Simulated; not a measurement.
# The (110) face of CsCl-type AlCo (20-atom slab): surface electronic structure

Wanted: the bands by layer, the work function or ionisation potential, and valence spectra of the (110) face of CsCl-type AlCo (20-atom slab).

Calculated with an electronic-structure code; DFT, PBEsol, plane-wave PAW, scalar-relativistic; PAW set soft_1.

### Step 1. The starting structure

The cell holds 20 atoms: 10 Al and 10 Co. Its edges and angles: a = 2.819 Å, b = 3.987 Å, c = 33.943 Å, α = 90.0°, β = 90.0°, γ = 90.0°. It derives from AlCo. How the cell was made: stoichiometric; both faces alike; atoms in the cell: 20. Regions: L1, 2 atoms (1 Al and 1 Co); L2, 2 atoms (1 Al and 1 Co); L3, 2 atoms (1 Co and 1 Al); mid, 4 atoms (2 Al and 2 Co); rest, 10 atoms (5 Al and 5 Co). Vacuum lies along c.

### Step 2. Relaxing the atoms

The cut or typed positions aren't at rest, and spectra shift with geometry, so the relaxation comes first. 8 atoms are held to stand for the bulk.

Contents of input.yaml:

```yaml
crystal:
  lattice:
    - [2.81940321, 0.0, 0.0]
    - [0.0, 3.9872382574, 0.0]
    - [0.0, 0.0, 33.9425721582]
  atoms:
    - { symbol: Al, position: [1.0, 0.0, 0.764307785] }
    - { symbol: Co, position: [0.5, 0.5, 0.764307785], spin: 2.0 }
    - { symbol: Al, position: [1.0, 0.5, 0.705572722] }
    - { symbol: Co, position: [0.5, 0.0, 0.705572722], spin: 2.0 }
    - { symbol: Al, position: [1.0, 0.0, 0.646837659] }
    - { symbol: Co, position: [0.5, 0.5, 0.646837659], spin: 2.0 }
    - { symbol: Al, position: [1.0, 0.5, 0.588102595] }
    - { symbol: Co, position: [0.5, 0.0, 0.588102595], spin: 2.0 }
    - { symbol: Al, position: [1.0, 0.0, 0.529367532] }
    - { symbol: Co, position: [0.5, 0.5, 0.529367532], spin: 2.0 }
    - { symbol: Al, position: [1.0, 0.5, 0.470632468] }
    - { symbol: Co, position: [0.5, 0.0, 0.470632468], spin: 2.0 }
    - { symbol: Al, position: [1.0, 0.0, 0.411897405] }
    - { symbol: Co, position: [0.5, 0.5, 0.411897405], spin: 2.0 }
    - { symbol: Al, position: [1.0, 0.5, 0.353162341] }
    - { symbol: Co, position: [0.5, 0.0, 0.353162341], spin: 2.0 }
    - { symbol: Al, position: [1.0, 0.0, 0.294427278] }
    - { symbol: Co, position: [0.5, 0.5, 0.294427278], spin: 2.0 }
    - { symbol: Al, position: [1.0, 0.5, 0.235692215] }
    - { symbol: Co, position: [0.5, 0.0, 0.235692215], spin: 2.0 }
magnetization:
  spin_polarized: true
kpoints:
  mp_grid: { grid: [10, 8, 1] }
scf:
  occupations: { method: fermi_dirac, width: 0.05 }
  n_extra_bands: 16
hamiltonian:
  xc: pbesol
  pseudopotentials: { kind: paw, paw: { folder: soft_1 }, xc_functional: pbe }
output:
  forces: true
  write_potential: true
  volumetric_format: []
relax:
  f_tol: 0.03
  max_steps: 45
  constraints: [{ sites: [6, 7, 8, 9, 10, 11, 12, 13] }]
```

Run with:

```bash
$ dft run input.yaml --threads 4 --pin off --max-ram 11264MiB --backend cpu --events-out ev --progress --plain --runs-dir out
```

Numbers of over 12 decimals in the logs are rounded to 6 here.

Log:

```text
Warning: the band count 116 (scf.n_extra_bands) hosts the net moment |M| = 20.0000 μB (N_el = 200) but caps the reachable moment at 2·n_bands − N_el = 32.0000 μB, below the 132 bands that the automatic rule leaves for it — a moment growing past the seed, or the majority channel's smearing tail, pins there with fewer empty majority states than that count leaves; raise or omit scf.n_extra_bands unless the cap is intended
scf.n_extra_bands = 16 over 100 filled bands (N_el = 200.0): the run solves 116 bands
Engine: dft, x86_64-unknown-linux-gnu
Pseudopotentials: kind: paw
Pseudopotential: Al, paw, valence charge 3, recommended cutoff 420 eV (normal), soft_1/Al.paw
Pseudopotential: Co, paw, valence charge 17, recommended cutoff 420 eV (normal), soft_1/Co.paw
Functional definition: PBEsol
  exchange = pbesol_x
  correlation = pbesol_c
Crystal: 20 atoms, lattice volume = 381.570 Å³
Basis set: ecut = 420 eV, 7493 PW (Γ), exchange–correlation on 40×54×480 points (8 copies of the dense FFT grid, shifted against one another)
Bands: 116, of which v1, the nominal top of the filled ones, is band 100 counted from 1 (99 counted from 0)
Symmetry: 8 space group operations
Space group: Pmma (ITA 51), of the structure as read, at distance tolerance 7.3e-5 Å
Magnetic group: BNS 51.289 (UNI 387), of the structure as read, at distance tolerance 7.3e-5 Å
k-points: 30 of 80
Non-local potential: Al, projectors of the file, l = 0: 2, l = 1: 2, l = 2: 1
Non-local potential: Co, projectors of the file, l = 0: 3, l = 1: 2, l = 2: 3, l = 3: 1
PAW form: soft (Blöchl's): semilocal exchange-correlation on the pseudo side does not see the compensation charge
PAW frozen core: Al, regenerated for the run's functional, and the local potential with it (the file was generated under x = pbe(κ = 0.804, μ = 0.219515), c = pbe(β = 0.066725))
PAW frozen core: Co, regenerated for the run's functional, and the local potential with it (the file was generated under x = pbe(κ = 0.804, μ = 0.219515), c = pbe(β = 0.066725))
PAW one-centre angular grid: Al, 110 points (default); XC on 64 Gauss nodes
PAW one-centre angular grid: Co, 590 points (default); XC on 64 Gauss nodes
Initial density: superposition of atomic densities (neutral atoms: chi_scale 0, normalization atom)
Starting moments: Σ|m| = 20 μB on 10 of 20 sites
Initial wavefunctions: pseudopotential atomic-orbital guess
Functional: x = pbesol(κ = 0.804, μ = 0.123457), c = pbesol(β = 0.046)
SCF iter   1: F=—  HF=-56166.690059 eV  |F-HF|=—  |Δ(HF+E_count)|=         —  Δρ=3.59e-2 (↑3.59e-2 ↓2.58e-2)  dr2=3.48e1  dr2_m=2.13e0  M=14.130 μB ∫|m|=16.428 μB  β_m=0.30  ethr=3.10e-3  ⟨swp⟩=10.7  Hψ=40119  notcnv=0
Mixer restart at iter 1: flushing history
preconditioner: auto → LDOS  [metal: Δε(μ)=0.006 eV  Ē_g=5.258 eV  σ=0.050 eV  W_gap=0.03  n_scr=90 (ndim 8)  ℏωp=20.8 eV  f_vac=0.363  D(μ)=17.63/eV (n_scr^D=166)]
spin=Collinear: LDOS preconditioning applied to the charge; magnetization (m = ρ↑ − ρ↓) channel mixes plain (no charge-response kernel on spin).
SCF iter   2: F=—  HF=-56169.955052 eV  |F-HF|=—  |Δ(HF+E_count)|=    3.26e0  Δρ=2.81e-2 (↑2.81e-2 ↓2.59e-2)  dr2=1.21e1  dr2_m=2.17e0  M=12.966 μB ∫|m|=15.440 μB  β_m=0.65  ethr=3.10e-3  ⟨swp⟩=2.2  Hψ=9651  notcnv=0  defer=171
SCF iter   3: F=—  HF=-56181.339350 eV  |F-HF|=—  |Δ(HF+E_count)|=    1.14e1  Δρ=3.21e-2 (↑3.21e-2 ↓2.10e-2)  dr2=4.76e-1  dr2_m=2.42e0  M=8.474 μB ∫|m|=11.612 μB  β_m=0.82  ethr=3.10e-3  ⟨swp⟩=4.1  Hψ=13805  notcnv=0  defer=187
SCF iter   4: F=—  HF=-56182.607182 eV  |F-HF|=—  |Δ(HF+E_count)|=    1.27e0  Δρ=3.22e-2 (↑1.46e-2 ↓3.22e-2)  dr2=9.05e-1  dr2_m=1.86e0  M=5.991 μB ∫|m|=9.064 μB  β_m=0.77  ethr=2.38e-4  ⟨swp⟩=3.7  Hψ=18716  notcnv=0  defer=199
SCF iter   5: F=—  HF=-56183.683757 eV  |F-HF|=—  |Δ(HF+E_count)|=    1.08e0  Δρ=1.79e-2 (↑1.79e-2 ↓1.43e-2)  dr2=7.66e-1  dr2_m=8.80e-1  M=3.600 μB ∫|m|=6.135 μB  β_m=0.63  ethr=2.38e-4  ⟨swp⟩=2.9  Hψ=12918  notcnv=0  defer=201
SCF iter   6: F=—  HF=-56184.316944 eV  |F-HF|=—  |Δ(HF+E_count)|=   6.33e-1  Δρ=7.35e-3 (↑6.25e-3 ↓7.35e-3)  dr2=1.38e0  dr2_m=3.63e-2  M=1.503 μB ∫|m|=2.468 μB  β_m=0.81  ethr=2.38e-4  ⟨swp⟩=3.1  Hψ=12772  notcnv=0  defer=226
SCF iter   7: F=—  HF=-56184.309779 eV  |F-HF|=—  |Δ(HF+E_count)|=         —  Δρ=6.83e-3 (↑6.13e-3 ↓6.83e-3)  dr2=1.85e-1  dr2_m=1.01e-1  M=1.048 μB ∫|m|=1.677 μB  β_m=0.81  ethr=2.38e-4  ⟨swp⟩=2.8  Hψ=11503  notcnv=0  defer=206
SCF iter   8: F=—  HF=-56184.307029 eV  |F-HF|=—  |Δ(HF+E_count)|=   2.75e-3  Δρ=4.75e-3 (↑4.75e-3 ↓4.54e-3)  dr2=9.41e-2  dr2_m=5.25e-2  M=0.879 μB ∫|m|=1.349 μB  β_m=0.32  ethr=9.27e-5  ⟨swp⟩=2.6  Hψ=14995  notcnv=0  defer=202
SCF iter   9: F=—  HF=-56184.284607 eV  |F-HF|=—  |Δ(HF+E_count)|=   2.24e-2  Δρ=3.36e-3 (↑3.02e-3 ↓3.36e-3)  dr2=9.98e-3  dr2_m=3.41e-2  M=0.790 μB ∫|m|=1.151 μB  β_m=0.81  ethr=4.71e-5  ⟨swp⟩=2.9  Hψ=13261  notcnv=0  defer=210
SCF iter  10: F=—  HF=-56184.300670 eV  |F-HF|=—  |Δ(HF+E_count)|=   1.61e-2  Δρ=4.52e-3 (↑2.65e-3 ↓4.52e-3)  dr2=3.75e-2  dr2_m=3.80e-2  M=0.519 μB ∫|m|=0.806 μB  β_m=0.91  ethr=4.99e-6  ⟨swp⟩=2.8  Hψ=15250  notcnv=0  defer=210
SCF iter  11: F=—  HF=-56184.301318 eV  |F-HF|=—  |Δ(HF+E_count)|=   6.48e-4  Δρ=1.99e-3 (↑1.78e-3 ↓1.99e-3)  dr2=1.11e-1  dr2_m=8.70e-3  M=0.521 μB ∫|m|=0.763 μB  β_m=0.77  ethr=4.99e-6  ⟨swp⟩=2.5  Hψ=14553  notcnv=0  defer=210
SCF iter  12: F=—  HF=-56184.297616 eV  |F-HF|=—  |Δ(HF+E_count)|=   3.70e-3  Δρ=1.82e-3 (↑1.82e-3 ↓1.81e-3)  dr2=1.49e-2  dr2_m=1.07e-2  M=0.472 μB ∫|m|=0.677 μB  β_m=0.80  ethr=4.99e-6  ⟨swp⟩=2.2  Hψ=13602  notcnv=0  defer=209
SCF iter  13: F=—  HF=-56184.298086 eV  |F-HF|=—  |Δ(HF+E_count)|=   4.71e-4  Δρ=8.96e-4 (↑8.91e-4 ↓8.96e-4)  dr2=6.97e-3  dr2_m=1.21e-3  M=0.360 μB ∫|m|=0.518 μB  β_m=0.65  ethr=4.99e-6  ⟨swp⟩=2.3  Hψ=11696  notcnv=0  defer=209
SCF iter  14: F=—  HF=-56184.297121 eV  |F-HF|=—  |Δ(HF+E_count)|=   9.65e-4  Δρ=4.15e-4 (↑4.15e-4 ↓3.81e-4)  dr2=1.83e-4  dr2_m=5.04e-4  M=0.321 μB ∫|m|=0.454 μB  β_m=0.83  ethr=3.49e-6  ⟨swp⟩=2.4  Hψ=11228  notcnv=0  defer=209
SCF iter  15: F=—  HF=-56184.297471 eV  |F-HF|=—  |Δ(HF+E_count)|=   3.50e-4  Δρ=3.30e-4 (↑3.30e-4 ↓2.47e-4)  dr2=5.81e-4  dr2_m=1.32e-4  M=0.265 μB ∫|m|=0.360 μB  β_m=0.81  ethr=9.13e-8  ⟨swp⟩=3.0  Hψ=16031  notcnv=0  defer=209
SCF iter  16: F=—  HF=-56184.297514 eV  |F-HF|=—  |Δ(HF+E_count)|=   4.30e-5  Δρ=2.71e-4 (↑2.26e-4 ↓2.71e-4)  dr2=6.24e-4  dr2_m=7.22e-5  M=0.247 μB ∫|m|=0.332 μB  β_m=0.73  ethr=9.13e-8  ⟨swp⟩=2.6  Hψ=13758  notcnv=0  defer=209
[...]
SCF iter   7: F=—  HF=-56184.461038 eV  |F-HF|=—  |Δ(HF+E_count)|=   3.82e-7  Δρ=1.16e-5 (↑7.74e-6 ↓1.16e-5)  dr2=2.59e-7  dr2_m=3.05e-7  M=0.001 μB ∫|m|=0.002 μB  β_m=0.71  ethr=1.61e-9  ⟨swp⟩=2.0  Hψ=10181  notcnv=0  defer=218
SCF iter   8: F=—  HF=-56184.461039 eV  |F-HF|=—  |Δ(HF+E_count)|=   5.37e-7  Δρ=9.95e-6 (↑9.95e-6 ↓6.46e-6)  dr2=5.03e-7  dr2_m=1.97e-7  M=0.001 μB ∫|m|=0.002 μB  β_m=0.71  ethr=1.29e-10  ⟨swp⟩=2.9  Hψ=13507  notcnv=0  defer=218
SCF iter   9: F=—  HF=-56184.461039 eV  |F-HF|=—  |Δ(HF+E_count)|=   1.82e-7  Δρ=6.24e-6 (↑6.24e-6 ↓4.75e-6)  dr2=1.03e-6  dr2_m=6.48e-8  M=0.000 μB ∫|m|=0.001 μB  β_m=0.79  ethr=1.29e-10  ⟨swp⟩=2.8  Hψ=12844  notcnv=0  defer=218
SCF iter  10: F=—  HF=-56184.461039 eV  |F-HF|=—  |Δ(HF+E_count)|=   2.69e-8  Δρ=4.83e-6 (↑4.71e-6 ↓4.83e-6)  dr2=3.41e-7  dr2_m=7.41e-9  M=0.000 μB ∫|m|=0.000 μB  β_m=0.61  ethr=1.29e-10  ⟨swp⟩=2.6  Hψ=13366  notcnv=0  defer=218
SCF iter  11: F=—  HF=-56184.461039 eV  |F-HF|=—  |Δ(HF+E_count)|=   6.00e-8  Δρ=2.02e-6 (↑1.67e-6 ↓2.02e-6)  dr2=2.74e-7  dr2_m=3.01e-9  M=-0.000 μB ∫|m|=0.000 μB  β_m=0.54  ethr=1.29e-10  ⟨swp⟩=2.2  Hψ=11741  notcnv=0  defer=218
SCF iter  12: F=—  HF=-56184.461039 eV  |F-HF|=—  |Δ(HF+E_count)|=   3.12e-9  Δρ=1.03e-6 (↑7.86e-7 ↓1.03e-6)  dr2=7.85e-8  dr2_m=1.32e-9  M=-0.000 μB ∫|m|=0.000 μB  β_m=0.52  ethr=1.29e-10  ⟨swp⟩=2.0  Hψ=8473  notcnv=0  defer=218
SCF iter  13: F=—  HF=-56184.461039 eV  |F-HF|=—  |Δ(HF+E_count)|=   1.22e-8  Δρ=2.90e-6 (↑2.90e-6 ↓2.69e-6)  dr2=1.75e-7  dr2_m=5.55e-10  M=-0.000 μB ∫|m|=0.000 μB  β_m=0.55  ethr=3.92e-11  ⟨swp⟩=1.9  Hψ=9732  notcnv=0  defer=218
SCF iter  14: F=-56184.461039 eV  HF=-56184.461039 eV  |F-HF|=5.83e-8  |Δ(HF+E_count)|=   1.71e-9  Δρ=1.22e-6 (↑1.22e-6 ↓1.19e-6)  dr2=6.06e-8  dr2_m=1.95e-10  M=-0.000 μB ∫|m|=0.000 μB  ethr=3.92e-11  ⟨swp⟩=7.8  Hψ=45886  notcnv=0
the starting moments were not kept: the SCF closed with an absolute magnetisation of 3.7e-5 μB, where they sum to 20 μB in size (10 sites). That is at most 0.1 of that sum. Measured as dr2_m measures the in/out step, that magnetisation stands 2.7e-10 eV from none, at or under the dr2_threshold of 1.0e-7 eV: it is no larger than a step whose dr2_m would equal this threshold.
SCF 4 converged in 14 iterations: F = -56184.461039 eV  dr2 = 6.06e-8
relax step   4: F+E_penalty+E_count = -56184.46103891 eV  Δ(F+E_penalty+E_count) = -3.800e-4 eV  max|allowed force component| = 8.803e-3 eV/Å  Δτ_max = 0.0072 Å  (14 SCF iters, accepted)
NSCF: frozen V_eff on 30 k-points
the band table was solved once a step of the walk had ended and its energy, with any forces and stress, was formed, with the checks that follow a solve (37632 applications of the Hamiltonian). They found nothing against the state; the energy, forces and stress were not computed again (output.eigenvalues in the input reference)
WARN: The output density's exchange-correlation potential varies sharply where the density is thin. Do not read a vacuum level from v_tot or v_xc, or from such a field of the output density. On a cell that repeats whose density bears no net charge and no dipole along the vacuum's axis use v_es (v_loc + v_h of the components); under efield.dipole_correction with no amplitude use v_es + v_field, which holds any externa [...]
SCF converged after 14 iterations
Magnetization: -0.0000 μB (100.0000 up, 100.0000 down)
Absolute magnetization: 0.0000 μB (∫|ρ↑−ρ↓|, with the PAW one-centre terms)
Spin contamination: 0.0000 ħ² per cell (⟨S²⟩ above its minimum at these occupations)
Per-site moments (μB) at R_I (Å): [(-2.6437868502398277e-7, 1.010840), (-1.2299086814752433e-7, 0.976838), (6.317670322371438e-8, 0.976838), (-5.160391567546863e-6, 0.999125), (1.1382692797418343e-8, 0.999125), (4.214799168694304e-6, 1.004037), (-4.898594828870629e-9, 1.004037), (-2.5412773577691233e-6, 1.007191), (1.656597300674265e-8, 1.007191), (7.516173623949596e-7, 1.007191), (1.656597294177758e-8, 1.007191), (7 [...]
Free energy (F): -56184.461039 eV
Harris-Foulkes:  -56184.461039 eV  (|F-HF|=5.83e-8)
Internal energy: -56184.393049 eV  (E = F + TS)
E sigma→0 (E₀):  -56184.427044 eV
Entropy (-TS):   -0.067990 eV (-3.399 meV/atom)
Fermi energy:    6.664401 eV
--- Per-component energies (eV) ---
  E_band       = -4350.739941
  E_kinetic    = 3221.445179
  E_local      = -350095.120004  (includes V_loc(G=0)·N_el)
  E_nonlocal   = 4503.981596
  E_hartree    = 172594.545096
  E_xc         = -1310.685289
  E_vxc        = -1503.359030  (∫ρ·V_xc dr)
  E_paw        = -20006.557453  (= ΣΔE_a)
  E_vpaw       = -5666.664586  (= ΣTr[D̂ρ^β])
  E_aug_tail   = -0.000071  (compensation charges beyond the density's cutoff)
  E_ewald      = 134905.922311
  E_core_change = 2.075587  (= ΣΔE_core)
  E_smearing   = -0.067990  (= −TS)
  E_closure    = -0.000000  (closes the sum)
  Σ components = -56184.461039   (vs F -56184.461039, Δ=0.00e0)
--- Forces (eV/Å), atoms counted from 1 ---
  atom   1  Al     0.00000000     0.00000000    -0.00371501
  atom   2  Co     0.00000000     0.00000000    -0.00446279
  atom   3  Al     0.00000000     0.00000000     0.00880288
  atom   4  Co     0.00000000     0.00000000    -0.00383600
  atom   5  Al     0.00000000     0.00000000     0.00507421
  atom   6  Co     0.00000000     0.00000000    -0.00052305
  atom   7  Al     0.00000000     0.00000000     0.05933549
  atom   8  Co     0.00000000     0.00000000    -0.03285029
  atom   9  Al     0.00000000     0.00000000     0.02514657
  atom  10  Co    -0.00000000     0.00000000    -0.01792055
  atom  11  Al     0.00000000     0.00000000    -0.02514657
  atom  12  Co    -0.00000000     0.00000000     0.01792055
  atom  13  Al     0.00000000     0.00000000    -0.05933549
  atom  14  Co    -0.00000000     0.00000000     0.03285029
  atom  15  Al     0.00000000     0.00000000    -0.00507421
  atom  16  Co     0.00000000     0.00000000     0.00052305
  atom  17  Al     0.00000000     0.00000000    -0.00880288
  atom  18  Co     0.00000000     0.00000000     0.00383600
  atom  19  Al     0.00000000     0.00000000     0.00371501
  atom  20  Co     0.00000000     0.00000000     0.00446279
  max |Σ_I F_I| component: 6.07e-18 eV/Å
--- Band table (eV; the first three rows and the last of 60) ---
  k-point 0 ↑: bands = [... 96 lower, 6.1709, 6.1710, 6.2210, 6.2255, 6.2597, 6.2601, 6.6109, 7.0184, ... 12 higher]
  k-point 1 ↑: bands = [... 96 lower, 6.1733, 6.1735, 6.2412, 6.2422, 6.2802, 6.2802, 6.6718, 6.9194, ... 12 higher]
  k-point 2 ↑: bands = [... 96 lower, 6.1916, 6.1917, 6.3086, 6.3092, 6.3177, 6.3177, 6.8919, 6.9415, ... 12 higher]
  k-point 29 ↓: bands = [... 96 lower, 6.0652, 6.0652, 6.3454, 6.3454, 6.5207, 6.5207, 6.6931, 6.6931, ... 12 higher]
--- Relaxed structure (4 steps of the walk, 4 accepted, 0 SCFs on fresh bases) ---
  F+E_penalty+E_count = -56184.46103891 eV   max|allowed force component| = 8.803e-3 eV/Å
  atoms:
    - { symbol: Al, position: [1.000000, 0.0, 0.768118] }
    - { symbol: Co, position: [0.500000, 0.5, 0.761989] }
    - { symbol: Al, position: [1.000000, 0.5, 0.705930] }
    - { symbol: Co, position: [0.500000, 0, 0.705389] }
    - { symbol: Al, position: [1.000000, 0, 0.647361] }
    - { symbol: Co, position: [0.500000, 0.5, 0.646562] }
    - { symbol: Al, position: [1.000000, 0.5, 0.588102595] }
    - { symbol: Co, position: [0.500000, 0.0, 0.588102595] }
    - { symbol: Al, position: [1.000000, 0.0, 0.529367532] }
    - { symbol: Co, position: [0.500000, 0.5, 0.529367532] }
    - { symbol: Al, position: [1.000000, 0.5, 0.470632] }
    - { symbol: Co, position: [0.500000, 0.0, 0.470632] }
    - { symbol: Al, position: [1.000000, 0.0, 0.411897405] }
    - { symbol: Co, position: [0.500000, 0.5, 0.411897405] }
    - { symbol: Al, position: [1.000000, 0.5, 0.352639] }
    - { symbol: Co, position: [0.500000, 0.0, 0.353438] }
    - { symbol: Al, position: [1.000000, 0.0, 0.294070] }
    - { symbol: Co, position: [0.500000, 0.5, 0.294611] }
    - { symbol: Al, position: [1.000000, 0.5, 0.231882] }
    - { symbol: Co, position: [0.500000, 0, 0.238011] }
```

Run time: 17 min. Hardware: 4 threads of Intel Xeon at 2.50GHz (Skylake/Cascade Lake), shared host; peak memory 2.6 GiB; 51 min of CPU time.

Step by step:

| step | energy less that of the first step (eV) | largest force component (eV/Å) |
| --- | --- | --- |
| 1 | 0.0000 | 0.7489 |
| 2 | -0.0995 | 0.4674 |
| 3 | -0.1631 | 0.0430 |
| 4 | -0.1635 | 0.0088 |

Forces are held to the 8 operations that the run works with; a distortion that breaks them can't arise in this run.

The atoms that moved most (Å):

| atom | dx | dy | dz | length |
| --- | --- | --- | --- | --- |
| Al1 | 0.000 | 0.000 | 0.129 | 0.129 |
| Al19 | 0.000 | 0.000 | -0.129 | 0.129 |
| Co20 | 0.000 | 0.000 | 0.079 | 0.079 |
| Co2 | 0.000 | 0.000 | -0.079 | 0.079 |
| Al5 | 0.000 | 0.000 | 0.018 | 0.018 |
| Al15 | 0.000 | 0.000 | -0.018 | 0.018 |
| Al3 | 0.000 | 0.000 | 0.012 | 0.012 |
| Al17 | 0.000 | 0.000 | -0.012 | 0.012 |

This step gave:

```
free energy               : -56184.4610 eV
energy at zero smearing   : -56184.4270 eV
smearing term TS          : 0.06799 eV
Fermi energy              : 6.664 eV
symmetry operations       : 8
work function, upper face : 4.963 eV
work function, lower face : 4.963 eV
```

The relaxation ends 8.2 meV an atom lower, with a largest force component of 0.0088 eV/Å on the free atoms. No moment survives the cycle: this start ends non-magnetic.

(Part 1 of 3 ends here.)

[Logs are printed without paths, hosts, clocks, repeated set-up lines and the standing remarks that a program may print on its own settings, such as how far it seeks lower states.]

[Hosts, paths, dates, database ids (printed as entryN), source tags and the programs' standing remarks are cut or masked in the printed files.]

[Maps of the electrostatic potential energy from the program leave out the sawtooth potential of an applied field or a dipole correction, so their vacuum need not be flat; work functions include it.]
